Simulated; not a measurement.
# Lattice dynamics of MgCo3C (Pm-3m), part 3 of 3

Task: relax MgCo3C (Pm-3m), then find its harmonic phonons.

DFT PBEsol, scalar-relativistic, plane waves, PAW; PAW set soft_1.

So far. Step 8 (Tight relaxation): The forces vanish by symmetry and the pressure is -0.003 GPa, within the tolerances set. The cell now holds 10.36 Å³/atom. Step 9 (Modes at Γ): Before it was imposed, the acoustic sum rule was missed by 2.9e-5 eV/Å². Small misses are needed for a sound result but don't prove that mesh and cutoff are converged. The lowest optical mode is real, 166 cm⁻¹. The relaxed cell has a = 3.728 Å (conventional setting).

**10. Phonons on a q mesh**

Stability and thermal properties need the whole zone. Linear response on a 2×2×2 q mesh gives force constants as far as a supercell of that size would.

input.yaml reads:

```yaml
crystal:
  lattice:
    - [3.7277790564, 0.0, 0.0]
    - [0.0, 3.7277790564, 0.0]
    - [0.0, 0.0, 3.7277790564]
  atoms:
    - { symbol: Mg, position: [0.0, 0.0, 0.0] }
    - { symbol: Co, position: [0.0, 0.5, 0.5], spin: 0.38 }
    - { symbol: Co, position: [0.5, 0.0, 0.5], spin: 0.38 }
    - { symbol: Co, position: [0.5, 0.5, 0.0], spin: 0.38 }
    - { symbol: C, position: [0.5, 0.5, 0.5] }
kpoints:
  mp_grid: { grid: [12, 12, 12] }
hamiltonian:
  xc: pbesol
  pseudopotentials: { kind: paw, paw: { folder: soft_1 }, xc_functional: pbe }
scf:
  occupations: { method: gaussian, width: 0.15 }
output:
  eigenvalues: true
  populations: true
magnetization:
  spin_polarized: true
phonons:
  method: dfpt
  qmesh: [2, 2, 2]
  temperatures: { t_max: 1000, t_step: 50 }
  qpath:
    path:
      - [[0.0, 0.0, 0.0], [0.0, 0.5, 0.0], [0.5, 0.5, 0.0], [0.0, 0.0, 0.0], [0.5, 0.5, 0.5], [0.0, 0.5, 0.0]]
      - [[0.5, 0.5, 0.5], [0.5, 0.5, 0.0]]
    npoints: 10
```

Started as:

```console
$ dft run input.yaml --threads 4 --pin off --max-ram 10240MiB --backend cpu --events-out ev --progress --plain --runs-dir out
```

Numbers of over 12 decimals in the logs are rounded to 6 here.

What it wrote:

```text
[...]
Crystal: 5 atoms, lattice volume = 51.802 Å³
Basis set: ecut = 420 eV, 1021 PW (Γ), exchange–correlation on 50×50×50 points (8 copies of the dense FFT grid, shifted against one another)
Bands: 40, of which v1, the nominal top of the filled ones, is band 33 counted from 1 (32 counted from 0)
Symmetry: 48 space group operations
[...]
k-points: 84 of 1728
[...]
Starting moments: Σ|m| = 1.14 μB on 3 of 5 sites
[...]
SCF 1 converged in 13 iterations: F = -17438.273050 eV  dr2 = 4.97e-9
[...]
SCF iter   8: F=-17438.273050 eV  HF=-17438.273050 eV  |F-HF|=1.09e-11  |Δ(HF+E_count)|=    0.00e0  Δρ=2.17e-8 (↑2.00e-8 ↓2.17e-8)  dr2=6.27e-13  dr2_m=4.01e-16  M=0.984 μB ∫|m|=1.251 μB  ethr=1.00e-12  ⟨swp⟩=4.0  Hψ=27923  notcnv=0
SCF 2 converged in 8 iterations: F = -17438.273050 eV  dr2 = 6.27e-13
[...]
SCF iter   9: F=-17438.273050 eV  HF=-17438.273050 eV  |F-HF|=7.28e-12  |Δ(HF+E_count)|=  3.64e-12  Δρ=5.46e-8 (↑5.42e-8 ↓5.46e-8)  dr2=4.17e-12  dr2_m=1.85e-15  M=0.984 μB ∫|m|=1.251 μB  ethr=1.00e-12  ⟨swp⟩=2.0  Hψ=9692  notcnv=0
SCF 3 converged in 9 iterations: F = -17438.273050 eV  dr2 = 4.17e-12
phonons: the bands overlap, so this run is a metal and interpolates without the dipole-dipole term. If the crystal is really an insulator or semiconductor, its LO-TO splitting is missing
NSCF: frozen V_eff on 84 k-points
[...]
DFPT response loops at q = (0, 0, 0) (fractional): preconditioner auto → Kerker (q_TF=auto, 2.833 Å⁻¹) (partly filled bands, converged f_vac=0.000); β = 1.00, the filter's whole step (`scf.mixing.beta` (0.30) is not read by the response loops under this deck's `scf.mixing.preconditioner`; to damp them name `kerker` or `kerker_dos`, under which they read `scf.mixing.beta`, and type it under 1.00, their step now; both keys bind the ground state too); Broyden in place of MSR1
[...]
SCF converged after 8 iterations
Magnetization: 0.9844 μB (32.9922 up, 32.0078 down)
Absolute magnetization: 1.2508 μB (∫|ρ↑−ρ↓|, with the PAW one-centre terms)
[...]
Per-site moments (μB) at R_I (Å): [(-0.019963, 1.087324), (0.349681, 0.768854), (0.349681, 0.768854), (0.349681, 0.768854), (-0.031703, 0.768854)]
Free energy (F): -17438.273050 eV
[...]
Internal energy: -17438.237626 eV  (E = F + TS)
E sigma→0 (E₀):  -17438.255338 eV
Entropy (-TS):   -0.035423 eV (-7.085 meV/atom)
Fermi energy:    15.520249 eV
[...]
--- Band table (eV; the first three rows and the last of 168) ---
  k-point 0 ↑: bands = [... 29 lower, 14.6215, 14.6215, 15.3587, 15.3587, 15.3587, 15.5399, 20.0802, 21.2846, ... 3 higher]
  k-point 1 ↑: bands = [... 29 lower, 14.6248, 14.6248, 15.3588, 15.4065, 15.4065, 15.5099, 20.1074, 20.8037, ... 3 higher]
  k-point 2 ↑: bands = [... 29 lower, 14.6283, 14.6283, 15.3589, 15.4211, 15.5484, 15.5484, 20.1892, 20.4033, ... 3 higher]
  k-point 83 ↓: bands = [... 29 lower, 14.6961, 15.2608, 15.2608, 15.8731, 15.8731, 15.8731, 17.9421, 17.9421, ... 3 higher]
--- Phonons (Γ-DFPT): 4 representative perturbations + reference (Σ response iterations 12) ---
  ASR residual: 2.999e-5 → 0.000e0 eV/Å²; symmetrization residual: 1.649e-6 eV/Å²
  ASR residual per site (eV/Å²): 3.00e-5 1.32e-5 1.32e-5 1.32e-5 1.30e-5
[...]
--- Phonons (arbitrary-q DFPT): 4 irreducible q on the 2×2×2 mesh ---
  q = [0.0000, 0.0000, 0.0000] (star 1, of the zone-centre solve; hermiticity 1.61e-7, symmetrization 1.63e-12): -0.00 -0.00 0.00 166.34 166.34 166.34 209.55 209.55 209.55 319.55 319.55 319.55 617.68 617.68 617.68
  q = [0.0000, 0.0000, -0.5000] (star 3, 9 solved perturbations in 2646 linear systems a pass and spin channel, the states on 343 of 1728 k-point pairs; hermiticity 1.83e-7, symmetrization 1.12e-11): 136.40 136.40 160.44 160.44 181.18 201.27 203.99 203.99 295.82 311.58 311.58 321.96 614.15 614.15 744.84
[...]
sum rule: each row above includes the acoustic sum rule's correction from the zone centre's row sums; it moved no ω² by more than (0.58 cm⁻¹)²
  mesh force constants: q→R imaginary residual 5.13e-18; ASR residual 2.999e-5 → 0.000e0 eV/Å²; symmetrization residual 1.776e-14 eV/Å²
  interpolated dispersion: 62 rows × 15 modes
  density of states and harmonic sums: on the 18×18×18 q-mesh, interpolated from the force constants of a 2×2×2 supercell (no non-analytic term)
  largest difference from the sums on the solved wave vectors: F 4.80e-2 eV, S 8.03e-5 and C_V 3.22e-5 eV/K
  zero-point energy: 0.294932 eV/cell   skipped modes (ω ≤ 0): 3   left out of the sums: 3.43e-5 of the cell's modes: C_V's classical limit lies that fraction below 3 k_B per atom; for a crystal, a wire or a layer, F and S can be off by more, and a phonons.interpolated_qmesh denser along its periods is the remedy for the sampling
--- Löwdin populations: 5 sites ---
  site symbol       q [e]    m [muB]
     0     Mg      8.9388    -0.0108
     1     Co     16.7179     0.3695
     2     Co     16.7179     0.3695
     3     Co     16.7179     0.3695
     4      C      5.0052    -0.0527
  spilling = 0.013882 (of n_electrons = 65.000000)
```

The job ended after 14 min (4 threads of Arm Neoverse V2, shared host; peak memory 3.7 GiB).

This step gave:

```
sum-rule residual before enforcement                       : 3.00e-5 eV/Å²
lowest frequency on the path                               : 0 cm⁻¹
highest frequency on the path or at a solved wavevector    : 756.7 cm⁻¹
mean frequency                                             : 317.2 cm⁻¹
Debye temperature (second moment)                          : 691 K
logarithmic mean frequency                                 : 269.7 cm⁻¹
lowest mode on the q mesh (acoustic modes at Γ apart)      : 136.4 cm⁻¹
zero-point energy per atom                                 : 58.99 meV
heat capacity at 300 K                                     : 20.17 J/(mol atoms K)
vibrational entropy at 300 K                               : 21.32 J/(mol atoms K)
edges of the widest gap between branches, on path and mesh : 403.7, 611.7 cm⁻¹
```

Frequencies (cm⁻¹) solved at each irreducible wavevector; negative means imaginary. Frequencies by wavevector, by row:

| q in reciprocal lattice units | star | mode 1 | mode 2 | mode 3 | mode 4 | mode 13 | mode 14 | mode 15 |
| --- | --- | --- | --- | --- | --- | --- | --- | --- |
| 0 0 0 | 1 | 0 | 0 | 0 | 166.3 | 617.7 | 617.7 | 617.7 |
| 0 0 -0.5 | 3 | 136.4 | 136.4 | 160.4 | 160.4 | 614.1 | 614.1 | 744.8 |
| 0 -0.5 -0.5 | 3 | 147.9 | 154.8 | 154.8 | 175.3 | 611.7 | 747.6 | 747.6 |
| -0.5 -0.5 -0.5 | 1 | 144.6 | 144.6 | 144.6 | 150.2 | 756.7 | 756.7 | 756.7 |

Interpolated from a 2×2×2 q mesh, rough between the solved points. The phonon branches at the labelled points (cm⁻¹):

| point | branch 1 | branch 2 | branch 3 | branch 4 | branch 12 | branch 13 | branch 14 | branch 15 |
| --- | --- | --- | --- | --- | --- | --- | --- | --- |
| Γ | 0 | 0 | 0 | 166 | 320 | 618 | 618 | 618 |
| halfway | 84 | 84 | 134 | 172 | 316 | 616 | 616 | 678 |
| X | 136 | 136 | 160 | 160 | 322 | 614 | 614 | 745 |
| halfway | 144 | 154 | 167 | 176 | 339 | 613 | 678 | 746 |
| M | 148 | 155 | 155 | 175 | 369 | 612 | 748 | 748 |
| halfway | 113 | 116 | 172 | 181 | 317 | 614 | 678 | 679 |
| Γ | 0 | 0 | 0 | 166 | 320 | 618 | 618 | 618 |
| halfway | 130 | 130 | 182 | 190 | 319 | 678 | 678 | 681 |
| R | 145 | 145 | 145 | 150 | 404 | 757 | 757 | 757 |
| halfway | 150 | 155 | 166 | 171 | 355 | 679 | 681 | 749 |
| X | 136 | 136 | 160 | 160 | 322 | 614 | 614 | 745 |
| jump to R | 145 | 145 | 145 | 150 | 404 | 757 | 757 | 757 |
| halfway | 149 | 151 | 151 | 170 | 382 | 682 | 752 | 752 |
| M | 148 | 155 | 155 | 175 | 369 | 612 | 748 | 748 |

Tetrahedra on a 18×18×18 mesh, mean over bins of 10 cm-1. Interpolated from a 2×2×2 q mesh, rough between the solved points. Table of phonon density of states by wavenumber; read off at these points:

| wavenumber (cm⁻¹) | phonon density of states (1/cm⁻¹/cell) |
| --- | --- |
| 5 | 1.0e-5 |
| 25 | 2.5e-4 |
| 45 | 0.00102 |
| 65 | 0.00239 |
| 85 | 0.00489 |
| 105 | 0.0096 |
| 125 | 0.021 |
| 145 | 0.0631 |
| 165 | 0.0742 |
| 175 | 0.102 |
| 185 | 0.0886 |
| 205 | 0.0895 |
| 225 | 0.0166 |
| 245 | 0.0162 |
| 265 | 0.0226 |
| 275 | 0.0302 |
| 285 | 0.0104 |
| 305 | 0.0811 |
| 315 | 0.171 |
| 325 | 0.0397 |
| 345 | 0.0104 |
| 365 | 0.0103 |
| 395 | 0.00201 |
| 415 | 0 |
| 435 | 0 |
| 455 | 0 |
| 475 | 0 |
| 495 | 0 |
| 515 | 0 |
| 535 | 0 |
| 555 | 0 |
| 575 | 0 |
| 595 | 0 |
| 615 | 0.039 |
| 635 | 0.0192 |
| 655 | 0.0146 |
| 675 | 0.0134 |
| 695 | 0.0152 |
| 715 | 0.0175 |
| 735 | 0.0253 |
| 745 | 0.0395 |
| 755 | 0.00705 |

The partial phonon density of states has structure finer than the step of the table below, so its rows give means over 25 cm⁻¹, whole bins alone (the curve runs from -10 to 788 cm⁻¹). Peaks (cm⁻¹: height): C 617.0: 0.0298, 657.1: 0.0242, 687.2: 0.0253, 712.3: 0.0246, 742.4: 0.0323; Co 200.7: 0.0931, 275.9: 0.0256, 316.0: 0.0303; Mg 316.0: 0.105.

Phonopy on the run's constants, 15x15x15 mesh, Gaussian sigma 5.7 cm-1. Interpolated from a 2×2×2 q mesh, rough between the solved points. Table of partial phonon density of states by wavenumber; means over each step; values in 1/cm⁻¹/cell:

| wavenumber (cm⁻¹) | C | Co | Mg |
| --- | --- | --- | --- |
| 25 | 1.6e-5 | 2.6e-4 | 3.5e-5 |
| 50 | 6.9e-5 | 0.00119 | 1.7e-4 |
| 75 | 1.5e-4 | 0.00301 | 4.2e-4 |
| 100 | 2.7e-4 | 0.00732 | 0.00103 |
| 125 | 5.0e-4 | 0.0215 | 0.00276 |
| 150 | 7.7e-4 | 0.0517 | 0.00570 |
| 175 | 0.00207 | 0.0807 | 0.00493 |
| 200 | 0.00216 | 0.0785 | 0.00187 |
| 225 | 0.00168 | 0.0171 | 2.3e-4 |
| 250 | 0.00126 | 0.0167 | 2.3e-4 |
| 275 | 5.8e-4 | 0.0208 | 0.00147 |
| 300 | 3.2e-4 | 0.0124 | 0.0529 |
| 325 | 4.0e-4 | 0.0206 | 0.0481 |
| 350 | 2.7e-4 | 0.00995 | 2.0e-4 |
| 375 | 1.1e-4 | 0.00628 | 9.7e-6 |
| 400 | 1.5e-5 | 0.00136 | 0 |
| 425 | 0 | 8.8e-6 | 0 |
| 450 | 0 | 0 | 0 |
| 475 | 0 | 0 | 0 |
| 500 | 0 | 0 | 0 |
| 525 | 0 | 0 | 0 |
| 550 | 0 | 0 | 0 |
| 575 | 1.2e-7 | 0 | 0 |
| 600 | 0.00411 | 0.00102 | 0 |
| 625 | 0.0240 | 0.00530 | 3.1e-6 |
| 650 | 0.0153 | 0.00214 | 6.0e-6 |
| 675 | 0.0121 | 0.00102 | 4.1e-6 |
| 700 | 0.0130 | 6.4e-4 | 6.0e-6 |
| 725 | 0.0198 | 3.9e-4 | 1.1e-5 |
| 750 | 0.0209 | 8.3e-5 | 9.9e-6 |
| 775 | 2.5e-4 | 0 | 0 |

Harmonic thermodynamic functions per atom, from the density of states. Interpolated from a 2×2×2 q mesh, rough between the solved points. Thermodynamic functions, by row:

| T (K) | F_vib (meV/atom) | S (J/mol-atom/K) | C_V (J/mol-atom/K) |
| --- | --- | --- | --- |
| 0 | 58.99 | 0 | 0 |
| 50 | 58.91 | 0.735 | 2.469 |
| 100 | 57.61 | 4.62 | 9.331 |
| 200 | 47.98 | 13.78 | 16.83 |
| 300 | 29.64 | 21.32 | 20.17 |
| 400 | 4.29 | 27.38 | 21.89 |
| 500 | -26.76 | 32.38 | 22.86 |
| 600 | -62.56 | 36.6 | 23.44 |
| 700 | -102.4 | 40.25 | 23.81 |
| 800 | -145.8 | 43.45 | 24.06 |
| 900 | -192.4 | 46.29 | 24.24 |
| 1000 | -241.7 | 48.85 | 24.37 |

Harmonic mean-square displacement, third of the trace. Interpolated from a 2×2×2 q mesh, rough between the solved points. Mean square displacements, by row:

| T (K) | Mg1 U_eq (Å²) | Co2 U_eq (Å²) | Co3 U_eq (Å²) | Co4 U_eq (Å²) | C5 U_eq (Å²) |
| --- | --- | --- | --- | --- | --- |
| 0 | 0.0026 | 0.00151 | 0.00151 | 0.00151 | 0.00254 |
| 100 | 0.00292 | 0.00188 | 0.00188 | 0.00188 | 0.00272 |
| 300 | 0.00533 | 0.00407 | 0.00407 | 0.00407 | 0.00388 |
| 600 | 0.00985 | 0.0078 | 0.0078 | 0.0078 | 0.00635 |

Symmetry leaves 4 wavevectors to solve. The lowest mode among them, the acoustic zeros apart, lies at q = (0, 0, -0.5) and is real, 136 cm⁻¹.

**11. Another isotope, element C, natural mass 12.011 amu**

An isotope changes the mass and not the force constants, so no new electronic calculation is needed; the shifts show which modes move this element.

The same force constants with the mass of C changed from 12.011 to 13.003 u (phonopy, no LO-TO term). Both lists are sorted by frequency; levels can cross, so a row need not hold one and the same mode. Modes under 3 cm⁻¹ are left out. Isotope shifts, by row, the first 40 of 57 rows:

| q | rank | natural mass (cm⁻¹) | changed mass (cm⁻¹) |
| --- | --- | --- | --- |
| 0 0 0 | 4 | 166.3 | 165.3 |
| 0 0 0 | 5 | 166.3 | 165.3 |
| 0 0 0 | 6 | 166.3 | 165.3 |
| 0 0 0 | 7 | 209.6 | 209.6 |
| 0 0 0 | 8 | 209.6 | 209.6 |
| 0 0 0 | 9 | 209.6 | 209.6 |
| 0 0 0 | 10 | 319.6 | 319.5 |
| 0 0 0 | 11 | 319.6 | 319.5 |
| 0 0 0 | 12 | 319.6 | 319.5 |
| 0 0 0 | 13 | 617.7 | 598.9 |
| 0 0 0 | 14 | 617.7 | 598.9 |
| 0 0 0 | 15 | 617.7 | 598.9 |
| 0 0 -0.5 | 1 | 136.4 | 135.6 |
| 0 0 -0.5 | 2 | 136.4 | 135.6 |
| 0 0 -0.5 | 3 | 160.4 | 160.4 |
| 0 0 -0.5 | 4 | 160.4 | 160.4 |
| 0 0 -0.5 | 5 | 181.2 | 181.2 |
| 0 0 -0.5 | 6 | 201.3 | 201.3 |
| 0 0 -0.5 | 7 | 204 | 203.4 |
| 0 0 -0.5 | 8 | 204 | 203.4 |
| 0 0 -0.5 | 9 | 295.8 | 295.8 |
| 0 0 -0.5 | 10 | 311.6 | 311.6 |
| 0 0 -0.5 | 11 | 311.6 | 311.6 |
| 0 0 -0.5 | 12 | 322 | 322 |
| 0 0 -0.5 | 13 | 614.1 | 595.2 |
| 0 0 -0.5 | 14 | 614.1 | 595.2 |
| 0 0 -0.5 | 15 | 744.8 | 715.9 |
| 0 -0.5 -0.5 | 1 | 147.9 | 147.9 |
| 0 -0.5 -0.5 | 2 | 154.8 | 154.8 |
| 0 -0.5 -0.5 | 3 | 154.8 | 154.8 |
| 0 -0.5 -0.5 | 4 | 175.3 | 173.8 |
| 0 -0.5 -0.5 | 5 | 192.4 | 192.4 |
| 0 -0.5 -0.5 | 6 | 192.4 | 192.4 |
| 0 -0.5 -0.5 | 7 | 210 | 210 |
| 0 -0.5 -0.5 | 8 | 278.9 | 278.9 |
| 0 -0.5 -0.5 | 9 | 296.4 | 296.4 |
| 0 -0.5 -0.5 | 10 | 312.2 | 312.2 |
| 0 -0.5 -0.5 | 11 | 312.2 | 312.2 |
| 0 -0.5 -0.5 | 12 | 369.1 | 369.1 |
| 0 -0.5 -0.5 | 13 | 611.7 | 592.8 |

A mode of this element alone would shift by -3.89 %. The highest zone-centre frequency without the field goes from 617.7 to 598.9 cm⁻¹ (-3.0 %). The product of the frequency ratios over all optical modes at Γ is 0.894; the product rule, (m/m′)^(3k/2) (M′/M)^(3/2) with k = 1 such atoms and M the mass of the cell, gives 0.894.

**12. Another isotope, element Mg, natural mass 24.305 amu**

The same for Mg, from 24.30 to 25.98 u.

A mode of this element alone would shift by -3.28 %. The highest zone-centre frequency without the field goes from 617.7 to 617.7 cm⁻¹ (+0.0 %). The product of the frequency ratios over all optical modes at Γ is 0.915; the product rule, (m/m′)^(3k/2) (M′/M)^(3/2) with k = 1 such atoms and M the mass of the cell, gives 0.915.

**13. Outcome**

| Item | Value |
| --- | --- |
| space group after relaxation (within 0.01 Å) | Pm-3m |
| volume per atom | 10.4 Å³ |
| electronic character | no gap on this mesh |
| highest optical mode at the zone centre (no LO-TO term) | 618 cm⁻¹ |
| lowest optical zone-centre mode | 166 cm⁻¹ |
| lowest mode on the q mesh (acoustic modes at Γ apart) | 136 cm⁻¹ |
| highest frequency on the path or at a solved wavevector | 757 cm⁻¹ |
| zero-point energy per atom | 59.0 meV |
| heat capacity at 300 K | 20.2 J/(mol atoms K) |
| vibrational entropy at 300 K | 21.3 J/(mol atoms K) |
| Debye temperature (second moment) | 691 K |
| imaginary modes on the 2×2×2 q mesh | none |
| net magnetic moment of the cell as run | 0.984 μB |

**Reading.** The structure is a minimum as far as tested: no mode is imaginary at the 4 irreducible wavevectors of the 2×2×2 mesh, and the softest away from the acoustic zeros lies at 136 cm⁻¹. The optical modes at Γ span 166 to 618 cm⁻¹. The highest mode in this list at Γ, 617.7 cm⁻¹, is mostly motion of C (79 % of the kinetic energy). On the path and the mesh, the widest gap between branches runs from 404 to 612 cm⁻¹. The q mesh stands for a supercell only 7.5 Å across, so branches between the solved wavevectors are rough. The magnetic state is the one that the run reached from its starting moments; a lower one was not ruled out. With no gap, or one that is small against the smearing, the frequencies hang on the k mesh and the smearing, most of all near Kohn anomalies. The PAW files were made for PBE and serve the other functionals too. These are harmonic frequencies at zero temperature: anharmonic shifts, linewidths and thermal expansion are left out.

[Logs are printed without paths, hosts, clocks, repeated set-up lines and the standing remarks that a program may print on its own settings, such as how far it seeks lower states.]

[Hosts, paths, dates, database ids (printed as entryN), source tags and the programs' standing remarks are cut or masked in the printed files.]
